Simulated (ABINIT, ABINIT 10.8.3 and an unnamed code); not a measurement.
# BN (P6_3/mmc): one GW calculation in two programs

Aim: repeat a many-body step on BN (P6_3/mmc) in a second program.

Calculated with ABINIT 10.8.3 and the unnamed code; PBE and many-body steps on it, plane waves.

Most raw output is cut from this account.

## 1. The structure

It takes space group P6_3/mmc (No. 194, hexagonal). Conventional cell: a = 2.504 Å, b = 2.504 Å, c = 6.661 Å, α = 90.00°, β = 90.00°, γ = 120.00°. Nearest to B lie 3 N at 1.45 Å. Nearest to N lie 3 B at 1.45 Å. Farther neighbours and most contacts between anions are not listed.

The cell and positions come from the Crystallography Open Database and are kept as given unless a step says otherwise.

## 2. Empty states on the mesh, 6×6×4 mesh, 340 bands

This step: ABINIT 10.8.3; DFT, PBE, plane waves, norm-conserving pseudopotentials.

The sums over transitions need many empty states on a uniform mesh; this step solves for them.

Contents of run.abi:

```
acell 3*1.0 Angstrom
rprim 
  2.503989999987 0.000000000003 0.000000000000
  -1.251994999996 2.168518950810 0.000000000000
  0.000000000000 0.000000000000 6.661200000000
ntypat 2
znucl 5 7
natom 4
typat 1 1 2 2
xred 
  0.333333333333 0.666666666667 0.250000000000
  0.666666666667 0.333333333333 0.750000000000
  0.333333333333 0.666666666667 0.750000000000
  0.666666666667 0.333333333333 0.250000000000
pp_dirpath "pseudos"
pseudos "B.upf, N.upf"
ecut 36
ngkpt 6 6 4
nshiftk 1
shiftk 0 0 0
kptopt 1
chksymbreak 0
irdden 1
istwfk *1
nband 340
prtvol 0
optdriver 6
gwr_task "HDIAGO"
paral_kgb 0
occopt 1
indata_prefix "in"
outdata_prefix "out"
tmpdata_prefix "tmp"
```

Launch:

```
$ OMP_NUM_THREADS=1 mpirun -n 8 abinit run.abi > log
```

This step gave:

* gap: 4.314 eV
* k of the valence top: 0.3333, 0.3333, 0.5
* k of the conduction bottom: 0.5, 0, 0
* least direct gap: 4.670 eV
* k points computed: 21
* lowest point of the top converged band, above the valence top: 234.9443 eV

On this mesh the gap is 4.314 eV.

The density comes from a self-consistent run that is not shown.

## 3. Screening, 6×6×4 mesh, 140 bands, screening to 212.2 eV

The RPA dielectric matrix is built and inverted for each q.

This step: RPA screening on PBE, plane waves, norm-conserving pseudopotentials.

Changes to run.abi since step 2:

```diff
@@ -22,10 +22,11 @@
 chksymbreak 0
-irdden 1
 istwfk *1
-nband 340
-prtvol 0
-optdriver 6
-gwr_task "HDIAGO"
-paral_kgb 0
 occopt 1
+irdwfk 1
+optdriver 3
+nband 140
+ecuteps 7.8
+inclvkb 2
+awtr 1
+symchi 1
 indata_prefix "in"
```

Numbers from this step:

- ε∞ with local fields, on this mesh, along the program's q direction: 4.225
- the same without local fields: 4.55
- plasma frequency: 24.70 eV
- plane waves in the screening matrix: 225

Local fields lower ε∞ by 7 %. On a Γ-centred mesh this coarse the value itself is usually too large, while a short band sum pulls it down.

## 4. ABINIT, norm-conserving, Godby-Needs plasmon pole

The self-energy is evaluated for the states that the input lists, and the levels follow from it, in one-shot runs by the linearised quasiparticle equation.

This step: G0W0 on PBE, plane waves, norm-conserving pseudopotentials.

Changes to run.abi since step 3:

```diff
@@ -25,8 +25,19 @@
 irdwfk 1
-optdriver 3
+optdriver 4
 nband 140
+gwcalctyp 0
+ecutsigx 36
+symsigma 1
+nkptgw 3
+kptgw 
+  0.3333333333 0.3333333333 0.5000000000
+  0.5000000000 0.0000000000 0.0000000000
+  0.0000000000 0.0000000000 0.0000000000
+bdgw 
+  7 10
+  7 10
+  7 10
 ecuteps 7.8
-inclvkb 2
-awtr 1
-symchi 1
+irdscr 1
+ppmodel 1
 indata_prefix "in"
```

Numbers from this step:

```yaml
g0w0_gap_on_the_points_computed: 5.786 eV
starting_gap_on_the_mesh: 4.314 eV
k_of_the_valence_top: 0.3333, 0.3333, 0.5
k_of_the_conduction_bottom: 0.5, 0, 0
z_at_the_valence_top: 0.804
z_at_the_conduction_bottom: 0.84
least_direct_g0w0_gap_on_the_computed_points: 6.258 eV
```

The gap on the mesh goes from 4.31 eV to 5.79 eV, a correction of +1.47 eV.

## 5. The unnamed code, norm-conserving, Godby-Needs plasmon pole

This step: unnamed code; G0W0 on PBE, plane waves, norm-conserving pseudopotentials.

Now the one-shot GW correction: screening in the RPA, then the self-energy of the levels asked for.

Contents of input.yaml:

```yaml
crystal:
  lattice:
    - [2.50399, 0.0, 0.0]
    - [-1.251995, 2.1685189508, 0.0]
    - [0.0, 0.0, 6.6612]
  atoms:
    - { symbol: B, position: [0.3333333333, 0.6666666667, 0.25] }
    - { symbol: B, position: [0.6666666667, 0.3333333333, 0.75] }
    - { symbol: "N", position: [0.3333333333, 0.6666666667, 0.75] }
    - { symbol: "N", position: [0.6666666667, 0.3333333333, 0.25] }
kpoints:
  mp_grid: { grid: [6, 6, 4] }
hamiltonian:
  xc: pbe
  pseudopotentials: { kind: nc, accuracy: standard }
scf:
  occupations: { method: fixed }
gw:
  n_empty_bands: 132
  ecut_chi: 212.25
  qp_bands: [v2, c2]
  qp_kpoints:
    - [0.3333333333333, 0.3333333333333, 0.5]
    - [0.5, 0.0, 0.0]
    - [0.0, 0.0, 0.0]
  screening: { model: godby_needs }
  pair_densities: pseudo
  plasmon_pole_fit_frequency: 24.6969
basis:
  ecutwfc: 979.61
```

Launch:

```
$ dft run input.yaml --threads 8 --pin off --max-ram 14745MiB --backend cpu --events-out ev --progress --plain --runs-dir out
```

The job ended after 20 s (8 threads; peak memory 0.8 GiB; 2 min of CPU time).

Numbers from this step:

```yaml
g0w0_gap_on_the_points_computed: 5.772 eV
starting_gap_on_the_mesh: 4.314 eV
z_at_the_valence_top: 0.7998
z_at_the_conduction_bottom: 0.8349
k_of_the_valence_top: 0.3333, 0.3333, -0.5
k_of_the_conduction_bottom: 0, -0.5, 0
gap_by_the_linearised_equation: 5.777 eV
```

Against G0W0 in ABINIT (6×6×4 mesh, 140 bands, screening to 212.2 eV, Godby-Needs plasmon pole), the gap moves by −0.014 eV.

## 6. The unnamed code, PAW, contour deformation

This step: G0W0 on PBE, plane waves, PAW.

Changes to input.yaml since step 5:

```diff
@@ -14,3 +14,2 @@
   xc: pbe
-  pseudopotentials: { kind: nc, accuracy: standard }
 scf:
@@ -25,6 +24,2 @@
     - [0.0, 0.0, 0.0]
-  screening: { model: godby_needs }
-  pair_densities: pseudo
-  plasmon_pole_fit_frequency: 24.6969
-basis:
-  ecutwfc: 979.61
+  screening: { model: contour_deformation }
```

Run time: 22 s. Hardware: 8 threads; peak memory 0.56 GiB.

This step gave:

| Item | Value |
| --- | --- |
| G0W0 gap on the points computed | 5.873 eV |
| starting gap on the mesh | 4.289 eV |
| Z at the valence top | 0.7799 |
| Z at the conduction bottom | 0.8190 |
| k of the valence top | 0.3333, 0.3333, -0.5 |
| k of the conduction bottom | 0, -0.5, 0 |
| gap by the linearised equation | 5.887 eV |

Against G0W0 in ABINIT (6×6×4 mesh, 140 bands, screening to 212.2 eV, Godby-Needs plasmon pole), the gap moves by +0.087 eV.

## 7. The runs together

Times are wall times on the hardware named with each run, good to a factor of about two.

```
                                              run   mesh  bands  screening cutoff (eV)  DFT gap (eV)  gap on the mesh (eV)  direct (eV)  ε∞ used     time
ABINIT, norm-conserving, Godby-Needs plasmon pole  6×6×4    140                  212.2         4.314                 5.786        6.258     4.22        -
unnamed code, norm-conserving, Godby-Needs plasmon pole  6×6×4    140                 212.25         4.314                 5.772            -     3.81     20 s
                unnamed, PAW, contour deformation  6×6×4    140                 212.25         4.289                 5.873            -     3.84     22 s
```

## 8. What came out

| Item | Value |
| --- | --- |
| ABINIT, norm-conserving, Godby-Needs plasmon pole | 5.786 eV |
| unnamed code, norm-conserving, Godby-Needs plasmon pole | 5.772 eV |
| unnamed code, PAW, contour deformation | 5.873 eV |
| known limits | not at the basis limit; coarse k mesh |

In words: unnamed code, norm-conserving, Godby-Needs plasmon pole lies −0.014 eV from ABINIT, norm-conserving, Godby-Needs plasmon pole; the starts differ by +0.0003 eV and the shifts by −0.014 eV. The unnamed code solves the quasiparticle equation for its root while ABINIT linearises it; linearised, the unnamed code gives 5.777 eV, −0.009 eV from ABINIT. The unnamed code, PAW, contour deformation lies +0.087 eV from ABINIT, norm-conserving, Godby-Needs plasmon pole; the starts differ by −0.025 eV and the shifts by +0.113 eV. The unnamed code solves the quasiparticle equation for its root while ABINIT linearises it; linearised, the unnamed code gives 5.887 eV, +0.101 eV from ABINIT. Rows with PAW differ in potentials and in the treatment of core-valence exchange; only pairs with norm-conserving files and the same frequency model test the programs themselves. The unnamed code builds its density on the GW mesh itself and its time holds the whole chain; ABINIT read a density from a denser mesh. Bands and cutoff are finite, so the gap is not at the basis limit. The miss can reach some tenths of an eV and take either sign; the mesh is an error of its own. In the G0W0 runs levels were corrected at 3 k points alone, so a gap called «on the mesh» is the least over those, and an edge elsewhere would be missed. The 6×6×4 mesh is coarse for this cell (its supercell is 15 Å along the shortest edge). The RPA ε∞ on it, from the PBE start, is 2.50 and 4.46; such meshes misread the long-range screening, most where the gap is narrow.

[Paths, hosts, dates, memory and timing lines, banners, echoed tables and standing remarks are left out of the program output.]

[Logs are printed without paths, hosts, clocks, repeated set-up lines and the standing remarks that a program may print on its own settings, such as how far it seeks lower states.]

[Runs of the session that timed out or met a known fault of the program may be left out.]

[Hosts, paths, dates, database ids (printed as entryN), source tags and the programs' standing remarks are cut or masked in the printed files.]

[G0W0 gaps are taken among the corrected bands and points alone; a level outside them can change the order at an edge.]

[Where the unnamed code stands beside ABINIT at settings called matched, ABINIT's density can come from a denser mesh and the files from another edition; pairs whose starting gaps differed by over 0.03 eV were left out, so agreement reads better than it is.]
